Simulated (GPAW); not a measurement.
An input for GPAW 26.7.0 (BaTiO3 (P4mm)):

```python
import json
import numpy as np
from gpaw.mpi import world
from gpaw.response.g0w0 import G0W0

gw = G0W0('full.gpw',
    filename='gw',
    kpts=[0, 17],
    bands=(18, 22),
    ecut=150,
    nbands=268,
    integrate_gamma='WS',
    ppa=True)
gw.calculate()
res = {mode: {k: v for k, v in r.items() if k != 'sigma_eskwn'}
       for mode, r in gw.all_results.items()}

if world.rank == 0:
    with open('result.json', 'w') as f:
        json.dump(res, f, default=lambda x: x.tolist())
```

The database entry behind the starting cell differs from later determinations by our own check (c/a about 0.6 % short), so it need not match the best structure at ambient conditions.

```sh
mpirun -n 4 gpaw python run.py
```

The stored states that it reads are on a 4×4×4 mesh. The structure is tetragonal, space group P4mm (No. 99). Conventional cell: a = 4.000 Å, b = 4.000 Å, c = 4.018 Å, α = 90.00°, β = 90.00°, γ = 90.00°. Ba has 12 O at 2.79 to 2.88 Å nearest. Ti has 6 O at 1.89 to 2.13 Å nearest. Nearest to O lie 2 Ti at 1.89 to 2.13 Å and 4 Ba at 2.83 Å. Nearest to O lie 2 Ti at 2.00 Å and 4 Ba at 2.79 to 2.88 Å. Farther neighbours and most contacts between anions are not listed.

**Question.** Estimate wall time and host memory on 4 MPI ranks of Arm Neoverse N1, shared host.

It took 7.3 min; on shared hardware allow 3.7 min to 15 min. Peak host memory was 1.8 GiB.

The screening grows as filled bands × empty bands × pairs of k points, times the square of the screening basis for the matrix.

[Paths, hosts, dates, memory and timing lines, banners, echoed tables and standing remarks are left out of the program output.]

[Logs are printed without paths, hosts, clocks, repeated set-up lines and the standing remarks that a program may print on its own settings, such as how far it seeks lower states.]

[Runs of the session that timed out or met a known fault of the program may be left out.]

[Hosts, paths, dates, database ids (printed as entryN), source tags and the programs' standing remarks are cut or masked in the printed files.]
